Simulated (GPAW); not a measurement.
**Optical spectrum of AlP, level by level**

Aim: to see which settings the spectrum of AlP depends on, and what each costs. The cell comes from an older database entry, whose edges can differ from later determinations, mostly by under a per cent.

Method: DFT, PBE, plane-wave PAW (GPAW data sets), scalar-relativistic, RPA, optical limit, in GPAW 26.7.0.

Report form: the programs' logs are mostly left out.

The database entry behind the starting cell differs from later determinations by our own check (0.1 to 0.3 % short, probably kX units), so it need not match the best structure at ambient conditions.

### 1. The structure

It takes space group F-43m (No. 216, cubic). The conventional cell has a = 5.451 Å, b = 5.451 Å, c = 5.451 Å, α = 90.00°, β = 90.00°, γ = 90.00°. Nearest to P lie 4 Al at 2.36 Å. Nearest to Al lie 4 P at 2.36 Å. Farther neighbours are not listed.

### 2. Ground state

First the ground state: is it a metal or has it a gap?

This step: DFT, PBE, plane-wave PAW (GPAW data sets), scalar-relativistic, ground state (GPAW 26.7.0).

Contents of gs.py:

```python
from ase import Atoms
from ase.dft.bandgap import bandgap
from gpaw import GPAW, PW, FermiDirac

atoms = Atoms(['P', 'Al'],
              cell=[[0.00000000, 2.72550000, 2.72550000],
                    [2.72550000, 0.00000000, 2.72550000],
                    [2.72550000, 2.72550000, 0.00000000]],
              scaled_positions=[[0.75000000, 0.75000000, 0.75000000],
                                [0.00000000, 0.00000000, 0.00000000]],
              pbc=[True, True, True])
atoms.calc = GPAW(mode=PW(450), xc='PBE', kpts={'size': (7, 7, 7), 'gamma': True},
                  occupations=FermiDirac(0.05), maxiter=150, txt='gs.txt')
print('energy (eV)', atoms.get_potential_energy())
print('Fermi level (eV)', atoms.calc.get_fermi_level())
print('valence electrons', atoms.calc.get_number_of_electrons())
print('gap (eV)', bandgap(atoms.calc, output=None)[0])
print('direct gap (eV)', bandgap(atoms.calc, direct=True, output=None)[0])
atoms.calc.write('gs.gpw')
```

Launch:

```
$ OMP_NUM_THREADS=1 python gs.py
```

It took 2.8 s on 1 thread of Arm Neoverse V2, shared host; peak memory 0.13 GiB.

Numbers from this step:

- energy: -10.32 eV
- Fermi energy: 5.133 eV
- gap on the k-mesh: 1.696 eV
- direct gap on the mesh: 3.343 eV
- electrons: 8

There is a gap, 1.70 eV on this mesh (points off the mesh can give less), so no carriers' term is needed.

### 3. Bands for the response

The response needs many more empty bands than the density does.

This step: DFT, PBE, plane-wave PAW (GPAW data sets), scalar-relativistic, bands at fixed density (GPAW 26.7.0).

Contents of nscf.py:

```python
from ase.dft.bandgap import bandgap
from gpaw import GPAW, FermiDirac

calc = GPAW('gs.gpw').fixed_density(kpts={'size': (16, 16, 16), 'gamma': True}, nbands=32, convergence={'bands': 26},
                                    occupations=FermiDirac(0.001), txt='nscf.txt')
print('gap (eV)', bandgap(calc, output=None)[0])
print('direct gap (eV)', bandgap(calc, direct=True, output=None)[0])
print('top band over the Fermi level (eV)', min(calc.get_eigenvalues(kpt=k)[25] for k in range(len(calc.get_ibz_k_points()))) - calc.get_fermi_level())
calc.write('full.gpw', mode='all')
```

Launch:

```
$ OMP_NUM_THREADS=1 python nscf.py
```

Run time: 48 s. Hardware: 1 thread; peak memory 0.22 GiB.

Read-outs, printed or worked out from the files:

- gap on the k-mesh: 1.567 eV

### 4. Dielectric function, RPA

Local fields let the induced charge screen the field inside the cell, which as a rule lowers ε, most along directions where the density is uneven.

This step: DFT, PBE, plane-wave PAW (GPAW data sets), scalar-relativistic, RPA, optical limit (GPAW 26.7.0).

Contents of df.py:

```python
from gpaw.response.df import DielectricFunction

df = DielectricFunction('full.gpw', frequencies={'type': 'nonlinear', 'domega0': 0.03, 'omega2': 8},
                        ecut=50,
                        eta=0.15,
                        nbands=26,
                        txt='df.txt')
for direction in ['x']:
    df.get_dielectric_function(xc='RPA', direction=direction, filename=f'df_{direction}.csv')
```

Launch:

```
$ OMP_NUM_THREADS=1 python df.py
```

Elapsed: 5.9 s, on 1 thread; peak memory 0.22 GiB.

Numbers from this step:

| Property | Result |
| --- | --- |
| electronic dielectric constant ε∞, mean over x, y and z (by symmetry where fewer were run) | 7.601 |
| main peak of Im epsilon, first axis | 4.484 eV |
| centre of weight of the strongest loss peak in the window | 16.72 eV |

Values under the direct gap are tails of Lorentzian lines. Table of Im ε, E ∥ x by photon energy; read off at these points:

| photon energy (eV) | Im ε, E ∥ x |
| --- | --- |
| 0.0 | 0 |
| 0.5 | 0.0410 |
| 1.0 | 0.0883 |
| 1.5 | 0.151 |
| 2.0 | 0.247 |
| 2.5 | 0.423 |
| 3.0 | 0.856 |
| 3.5 | 3.15 |
| 4.0 | 12.5 |
| 4.5 | 22.4 |
| 5.0 | 15.5 |
| 5.5 | 11.6 |
| 6.0 | 9.52 |
| 6.5 | 6.16 |
| 7.0 | 5.06 |
| 7.5 | 4.11 |
| 8.0 | 3.37 |
| 8.5 | 2.67 |
| 9.0 | 2.36 |
| 9.5 | 2.03 |
| 10.0 | 1.63 |
| 10.5 | 1.37 |
| 11.0 | 1.22 |
| 11.5 | 0.952 |
| 12.0 | 0.737 |
| 12.5 | 0.650 |
| 13.0 | 0.650 |
| 13.5 | 0.444 |
| 14.0 | 0.396 |
| 14.5 | 0.397 |
| 15.0 | 0.339 |
| 15.5 | 0.327 |
| 16.0 | 0.317 |
| 16.5 | 0.329 |
| 17.0 | 0.312 |
| 17.5 | 0.261 |
| 18.0 | 0.247 |
| 18.5 | 0.240 |
| 19.0 | 0.177 |
| 19.5 | 0.170 |

The Im ε, E ∥ x has its highest peak at 4.47 eV. 

### 5. Tetrahedron sum

Another way to do the sum over the zone.

Edit df.py of step 4 so:

```diff
@@ -6,2 +6,3 @@
                         nbands=26,
+                        integrationmode='tetrahedron integration',
                         txt='df.txt')
```

Launch:

```
$ OMP_NUM_THREADS=1 python df.py
```

The job ended after 8.7 s (1 thread; peak memory 0.22 GiB).

Read-outs, printed or worked out from the files:

| Property | Result |
| --- | --- |
| electronic dielectric constant ε∞, mean over x, y and z (by symmetry where fewer were run) | 7.540 |
| main peak of Im epsilon, first axis | 4.589 eV |

The tetrahedron sum gives smoother curves; where it departs from the point sum, at least one of the two isn't converged on this mesh.

The runs together. Im ε against photon energy; read off at these points:

| photon energy (eV) | base run | tetrahedron sum |
| --- | --- | --- |
| 0.00 | 0 | 0 |
| 0.50 | 0.0410 | 0.0395 |
| 1.00 | 0.0883 | 0.0847 |
| 1.50 | 0.151 | 0.144 |
| 2.00 | 0.247 | 0.234 |
| 2.50 | 0.423 | 0.393 |
| 3.00 | 0.856 | 0.757 |
| 3.50 | 3.15 | 2.30 |
| 4.00 | 12.5 | 11.7 |
| 4.50 | 22.4 | 22.2 |
| 4.61 | 21.4 | 22.9 |
| 5.00 | 15.5 | 15.4 |
| 5.50 | 11.6 | 11.5 |
| 6.00 | 9.52 | 9.38 |
| 6.50 | 6.16 | 6.93 |
| 7.00 | 5.06 | 5.24 |
| 7.50 | 4.11 | 4.06 |
| 8.00 | 3.37 | 3.38 |
| 8.50 | 2.67 | 2.80 |
| 9.00 | 2.36 | 2.48 |
| 9.50 | 2.03 | 2.01 |
| 10.00 | 1.63 | 1.71 |
| 10.50 | 1.37 | 1.46 |
| 11.00 | 1.22 | 1.22 |
| 11.50 | 0.952 | 0.917 |
| 12.00 | 0.737 | 0.786 |
| 12.50 | 0.650 | 0.687 |
| 13.00 | 0.650 | 0.588 |
| 13.50 | 0.444 | 0.495 |
| 14.00 | 0.396 | 0.413 |
| 14.50 | 0.397 | 0.366 |
| 15.00 | 0.339 | 0.344 |
| 15.50 | 0.327 | 0.343 |
| 16.00 | 0.317 | 0.322 |
| 16.50 | 0.329 | 0.340 |
| 17.00 | 0.312 | 0.317 |
| 17.50 | 0.261 | 0.270 |
| 18.00 | 0.247 | 0.233 |
| 18.50 | 0.240 | 0.239 |
| 19.00 | 0.177 | 0.193 |
| 19.50 | 0.170 | 0.172 |

ε∞ goes from 7.60 to 7.54 and the main peak goes from 4.48 to 4.59 eV, at about the same cost with the bands' step included (this step alone took 8.7 s, against 5.9 s).

### 6. Local-field cutoff, 15 eV

Local fields come from the short-wavelength part of the response; the cutoff sets how many plane waves describe it.

Contents of df.py:

```python
from gpaw.response.df import DielectricFunction

df = DielectricFunction('full.gpw', frequencies={'type': 'nonlinear', 'domega0': 0.03, 'omega2': 8},
                        ecut=15,
                        eta=0.15,
                        nbands=26,
                        txt='df.txt')
for direction in ['x']:
    df.get_dielectric_function(xc='RPA', direction=direction, filename=f'df_{direction}.csv')
```

Launch:

```
$ OMP_NUM_THREADS=1 python df.py
```

Wall time 5.5 s (1 thread); peak memory 0.21 GiB.

Numbers from this step:

```
electronic dielectric constant ε∞, mean over x, y and z (by symmetry where fewer were run) : 8.638
main peak of Im epsilon, first axis                                                        : 4.456 eV
centre of weight of the strongest loss peak in the window                                  : 17.05 eV
```

The local-field cutoff is low, so local fields may not be converged.

The runs together. The Im ε by photon energy; read off at these points:

| photon energy (eV) | base run | local-field cutoff, 15 eV |
| --- | --- | --- |
| 0.0 | 0 | 0 |
| 0.5 | 0.0410 | 0.0493 |
| 1.0 | 0.0883 | 0.106 |
| 1.5 | 0.151 | 0.182 |
| 2.0 | 0.247 | 0.298 |
| 2.5 | 0.423 | 0.512 |
| 3.0 | 0.856 | 1.03 |
| 3.5 | 3.15 | 3.72 |
| 4.0 | 12.5 | 15.3 |
| 4.5 | 22.4 | 28.3 |
| 5.0 | 15.5 | 17.3 |
| 5.5 | 11.6 | 15.0 |
| 6.0 | 9.52 | 11.1 |
| 6.5 | 6.16 | 6.65 |
| 7.0 | 5.06 | 5.29 |
| 7.5 | 4.11 | 4.21 |
| 8.0 | 3.37 | 3.50 |
| 8.5 | 2.67 | 2.47 |
| 9.0 | 2.36 | 2.19 |
| 9.5 | 2.03 | 1.73 |
| 10.0 | 1.63 | 1.34 |
| 10.5 | 1.37 | 1.02 |
| 11.0 | 1.22 | 0.861 |
| 11.5 | 0.952 | 0.650 |
| 12.0 | 0.737 | 0.547 |
| 12.5 | 0.650 | 0.504 |
| 13.0 | 0.650 | 0.425 |
| 13.5 | 0.444 | 0.311 |
| 14.0 | 0.396 | 0.316 |
| 14.5 | 0.397 | 0.298 |
| 15.0 | 0.339 | 0.272 |
| 15.5 | 0.327 | 0.243 |
| 16.0 | 0.317 | 0.222 |
| 16.5 | 0.329 | 0.207 |
| 17.0 | 0.312 | 0.160 |
| 17.5 | 0.261 | 0.138 |
| 18.0 | 0.247 | 0.133 |
| 18.5 | 0.240 | 0.111 |
| 19.0 | 0.177 | 0.0814 |
| 19.5 | 0.170 | 0.0847 |

ε∞ goes from 7.60 to 8.64, the main peak goes from 4.48 to 4.46 eV and the centre of weight of the strongest loss peak goes from 16.7 to 17.0 eV, at about the same cost with the bands' step included (this step alone took 5.5 s, against 5.9 s).

### 7. Broadening, 0.3 eV

Only the lines' width or shape changes, not the transitions.

Edit df.py of step 6 so:

```diff
@@ -3,4 +3,4 @@
 df = DielectricFunction('full.gpw', frequencies={'type': 'nonlinear', 'domega0': 0.03, 'omega2': 8},
-                        ecut=15,
-                        eta=0.15,
+                        ecut=50,
+                        eta=0.3,
                         nbands=26,
```

Launch:

```
$ OMP_NUM_THREADS=1 python df.py
```

The job ended after 5.7 s (1 thread; peak memory 0.22 GiB).

Read-outs, printed or worked out from the files:

```
electronic dielectric constant ε∞, mean over x, y and z (by symmetry where fewer were run) : 7.583
main peak of Im epsilon, first axis                                                        : 4.537 eV
centre of weight of the strongest loss peak in the window                                  : 16.73 eV
```

The runs together. The Im ε by photon energy; read off at these points:

| photon energy (eV) | base run | broadening, 0.3 eV |
| --- | --- | --- |
| 0.0 | 0 | 0 |
| 0.5 | 0.0410 | 0.0815 |
| 1.0 | 0.0883 | 0.175 |
| 1.5 | 0.151 | 0.299 |
| 2.0 | 0.247 | 0.488 |
| 2.5 | 0.423 | 0.828 |
| 3.0 | 0.856 | 1.62 |
| 3.5 | 3.15 | 4.38 |
| 4.0 | 12.5 | 11.5 |
| 4.5 | 22.4 | 17.9 |
| 5.0 | 15.5 | 14.2 |
| 5.5 | 11.6 | 10.9 |
| 6.0 | 9.52 | 9.02 |
| 6.5 | 6.16 | 6.52 |
| 7.0 | 5.06 | 5.13 |
| 7.5 | 4.11 | 4.14 |
| 8.0 | 3.37 | 3.43 |
| 8.5 | 2.67 | 2.79 |
| 9.0 | 2.36 | 2.40 |
| 9.5 | 2.03 | 2.07 |
| 10.0 | 1.63 | 1.72 |
| 10.5 | 1.37 | 1.44 |
| 11.0 | 1.22 | 1.24 |
| 11.5 | 0.952 | 0.995 |
| 12.0 | 0.737 | 0.802 |
| 12.5 | 0.650 | 0.716 |
| 13.0 | 0.650 | 0.651 |
| 13.5 | 0.444 | 0.496 |
| 14.0 | 0.396 | 0.443 |
| 14.5 | 0.397 | 0.419 |
| 15.0 | 0.339 | 0.370 |
| 15.5 | 0.327 | 0.353 |
| 16.0 | 0.317 | 0.337 |
| 16.5 | 0.329 | 0.337 |
| 17.0 | 0.312 | 0.318 |
| 17.5 | 0.261 | 0.278 |
| 18.0 | 0.247 | 0.258 |
| 18.5 | 0.240 | 0.241 |
| 19.0 | 0.177 | 0.196 |
| 19.5 | 0.170 | 0.180 |

ε∞ goes from 7.60 to 7.58, the main peak goes from 4.48 to 4.54 eV and the centre of weight of the strongest loss peak stays at 16.7 eV, at about the same cost with the bands' step included (this step alone took 5.7 s, against 5.9 s).

### 8. Bootstrap kernel with scissors of 1 eV

A long-range kernel whose strength is iterated with ε.

This step: DFT, PBE, plane-wave PAW (GPAW data sets), scalar-relativistic, linear-response TDDFT with the bootstrap kernel, optical limit (GPAW 26.7.0).

Contents of df.py:

```python
from gpaw.response.df import DielectricFunction

df = DielectricFunction('full.gpw', frequencies={'type': 'nonlinear', 'domega0': 0.03, 'omega2': 8},
                        ecut=50,
                        eta=0.15,
                        nbands=26,
                        eshift=1,
                        txt='df.txt')
for direction in ['x']:
    df.get_dielectric_function(xc='Bootstrap', direction=direction, filename=f'df_{direction}.csv')
```

Launch:

```
$ OMP_NUM_THREADS=1 python df.py
```

Elapsed: 5.8 s, on 1 thread; peak memory 0.22 GiB.

Read-outs, printed or worked out from the files:

| Quantity | Value |
| --- | --- |
| electronic dielectric constant ε∞, mean over x, y and z (by symmetry where fewer were run) | 7.336 |
| main peak of Im epsilon, first axis | 5.305 eV |

The runs together. Im ε against photon energy; read off at these points:

| photon energy (eV) | base run | bootstrap kernel with scissors of 1 eV |
| --- | --- | --- |
| 0.00 | 0 | 0 |
| 0.50 | 0.0410 | 0.0297 |
| 1.00 | 0.0883 | 0.0627 |
| 1.50 | 0.151 | 0.103 |
| 2.00 | 0.247 | 0.158 |
| 2.50 | 0.423 | 0.240 |
| 3.00 | 0.856 | 0.380 |
| 3.50 | 3.15 | 0.664 |
| 4.00 | 12.5 | 1.47 |
| 4.50 | 22.4 | 6.83 |
| 5.00 | 15.5 | 24.9 |
| 5.32 | 10.5 | 28.5 |
| 5.50 | 11.6 | 23.0 |
| 6.00 | 9.52 | 11.7 |
| 6.50 | 6.16 | 10.1 |
| 7.00 | 5.06 | 7.85 |
| 7.50 | 4.11 | 4.97 |
| 8.00 | 3.37 | 4.19 |
| 8.50 | 2.67 | 3.52 |
| 9.00 | 2.36 | 2.94 |
| 9.50 | 2.03 | 2.34 |
| 10.00 | 1.63 | 2.12 |
| 10.50 | 1.37 | 1.83 |
| 11.00 | 1.22 | 1.48 |
| 11.50 | 0.952 | 1.26 |
| 12.00 | 0.737 | 1.12 |
| 12.50 | 0.650 | 0.884 |
| 13.00 | 0.650 | 0.696 |
| 13.50 | 0.444 | 0.619 |
| 14.00 | 0.396 | 0.618 |
| 14.50 | 0.397 | 0.428 |
| 15.00 | 0.339 | 0.384 |
| 15.50 | 0.327 | 0.386 |
| 16.00 | 0.317 | 0.331 |
| 16.50 | 0.329 | 0.321 |
| 17.00 | 0.312 | 0.313 |
| 17.50 | 0.261 | 0.327 |
| 18.00 | 0.247 | 0.309 |
| 18.50 | 0.240 | 0.258 |
| 19.00 | 0.177 | 0.246 |
| 19.50 | 0.170 | 0.237 |

ε∞ goes from 7.60 to 7.34 and the main peak goes from 4.48 to 5.30 eV, at about the same cost with the bands' step included (this step alone took 5.8 s, against 5.9 s). Kernel and scissors change together here, so their effects are mixed.

### 9. Coarser mesh, 8×8×8

A change of the response mesh tests the sum over the zone.

This step: DFT, PBE, plane-wave PAW (GPAW data sets), scalar-relativistic, bands at fixed density (GPAW 26.7.0).

Edit nscf.py of step 3 so:

```diff
@@ -3,3 +3,3 @@
 
-calc = GPAW('gs.gpw').fixed_density(kpts={'size': (16, 16, 16), 'gamma': True}, nbands=32, convergence={'bands': 26},
+calc = GPAW('gs.gpw').fixed_density(kpts={'size': (8, 8, 8), 'gamma': True}, nbands=32, convergence={'bands': 26},
                                     occupations=FermiDirac(0.001), txt='nscf.txt')
```

Launch:

```
$ OMP_NUM_THREADS=1 python nscf.py
```

Wall time 10 s (1 thread); peak memory 0.15 GiB.

Against step 3 (now k-mesh 8×8×8), the gap on the k-mesh stays at 1.57 eV.

### 10. Dielectric function on the coarser mesh, 8×8×8

This step: DFT, PBE, plane-wave PAW (GPAW data sets), scalar-relativistic, RPA, optical limit (GPAW 26.7.0).

Contents of df.py:

```python
from gpaw.response.df import DielectricFunction

df = DielectricFunction('full.gpw', frequencies={'type': 'nonlinear', 'domega0': 0.03, 'omega2': 8},
                        ecut=50,
                        eta=0.15,
                        nbands=26,
                        txt='df.txt')
for direction in ['x']:
    df.get_dielectric_function(xc='RPA', direction=direction, filename=f'df_{direction}.csv')
```

Launch:

```
$ OMP_NUM_THREADS=1 python df.py
```

The job ended after 2.4 s (1 thread; peak memory 0.21 GiB).

This step gave:

| Quantity | Value |
| --- | --- |
| electronic dielectric constant ε∞, mean over x, y and z (by symmetry where fewer were run) | 7.801 |
| centre of weight of the strongest loss peak in the window | 16.79 eV |

The sum runs over mesh points 0.25 Å⁻¹ apart with no interpolation, so peaks are partly noise of the mesh and static values carry its error.

The Im ε has structure finer than the step of the table below, so its rows give means over 1 eV, whole bins alone (the curve runs from 0 to 19.9 eV). Peaks (eV: height): base run 4.5: 22.5; dielectric function on the coarser mesh, 8×8×8 4.5: 27.7, 5.6: 13.1.

The runs together. Table of Im ε by photon energy; means over each step:

| photon energy (eV) | base run | dielectric function on the coarser mesh, 8×8×8 |
| --- | --- | --- |
| 1 | 0.0908 | 0.0990 |
| 2 | 0.260 | 0.294 |
| 3 | 1.11 | 1.68 |
| 4 | 12.6 | 14.6 |
| 5 | 15.6 | 12.3 |
| 6 | 9.31 | 10.8 |
| 7 | 5.04 | 5.60 |
| 8 | 3.37 | 2.49 |
| 9 | 2.33 | 2.51 |
| 10 | 1.69 | 1.85 |
| 11 | 1.18 | 1.17 |
| 12 | 0.754 | 0.768 |
| 13 | 0.599 | 0.533 |
| 14 | 0.413 | 0.464 |
| 15 | 0.347 | 0.374 |
| 16 | 0.319 | 0.291 |
| 17 | 0.307 | 0.305 |
| 18 | 0.248 | 0.239 |
| 19 | 0.189 | 0.218 |

ε∞ goes from 7.60 to 7.80 and the centre of weight of the strongest loss peak goes from 16.7 to 16.8 eV, in 23 % of the base run's time with the bands' step included (this step alone took 2.4 s, against 5.9 s).

### 11. The ladder

Times include the step that made the bands; memory is that of the last step alone.

Times are for 1 thread of Arm Neoverse V2, shared host. The series side by side:

| no. | run | electronic dielectric constant ε∞, mean over x, y and z (by symmetry where fewer were run) | time | memory (GiB) |
| --- | --- | --- | --- | --- |
| 1 | dielectric function, RPA | 7.601 | 54 s | 0.22 |
| 2 | tetrahedron sum | 7.540 | 56 s | 0.22 |
| 3 | local-field cutoff, 15 eV | 8.638 | 53 s | 0.21 |
| 4 | broadening, 0.3 eV | 7.583 | 53 s | 0.22 |
| 5 | bootstrap kernel with scissors of 1 eV | 7.336 | 53 s | 0.22 |
| 6 | dielectric function on the coarser mesh, 8×8×8 (k not converged) | 7.801 | 13 s | 0.21 |

### 12. Summary of results

```
electronic dielectric constant ε∞, mean over x, y and z (by symmetry where fewer were run) (RPA) : 7.60
main peak of Im epsilon, first axis                                                              : 4.48 eV
centre of weight of the strongest loss peak in the window, first axis                            : 16.7 eV
```

**Reading.** ε∞ moves most in “local-field cutoff, 15 eV” (+14 %), “bootstrap kernel with scissors of 1 eV” (-3 %) and “dielectric function on the coarser mesh, 8×8×8” (+3 %). It changes by under 1 % in “tetrahedron sum” and “broadening, 0.3 eV”. On the mesh the gap is 1.57 eV and the least direct gap 3.34 eV, so on this mesh the band edges lie at different points. Across the runs of step 11 the electronic dielectric constant ε∞, mean over x, y and z (by symmetry where fewer were run) runs from 7.34 (bootstrap kernel with scissors of 1 eV) to 8.64 (local-field cutoff, 15 eV), while the wall time spans a factor of 4.5. In the base spectrum excitons and phonon-assisted transitions are missing; PBE gaps are as a rule too small, which pulls the onset down and ε∞ up. Long-range and bootstrap kernels model the attraction of electron and hole only roughly. The sum runs over mesh points, so small or evenly spaced maxima can still be ripples of the mesh. Besides steps told in other documents, this task had 1 run with a known fault of program or setting; those not told in a step above aren't shown.

[Machine, clock and banner lines and Python warnings are left out of the logs.]

[Logs are printed without paths, hosts, clocks, repeated set-up lines and the standing remarks that a program may print on its own settings, such as how far it seeks lower states.]

[Hosts, paths, dates, database ids (printed as entryN), source tags and the programs' standing remarks are cut or masked in the printed files.]
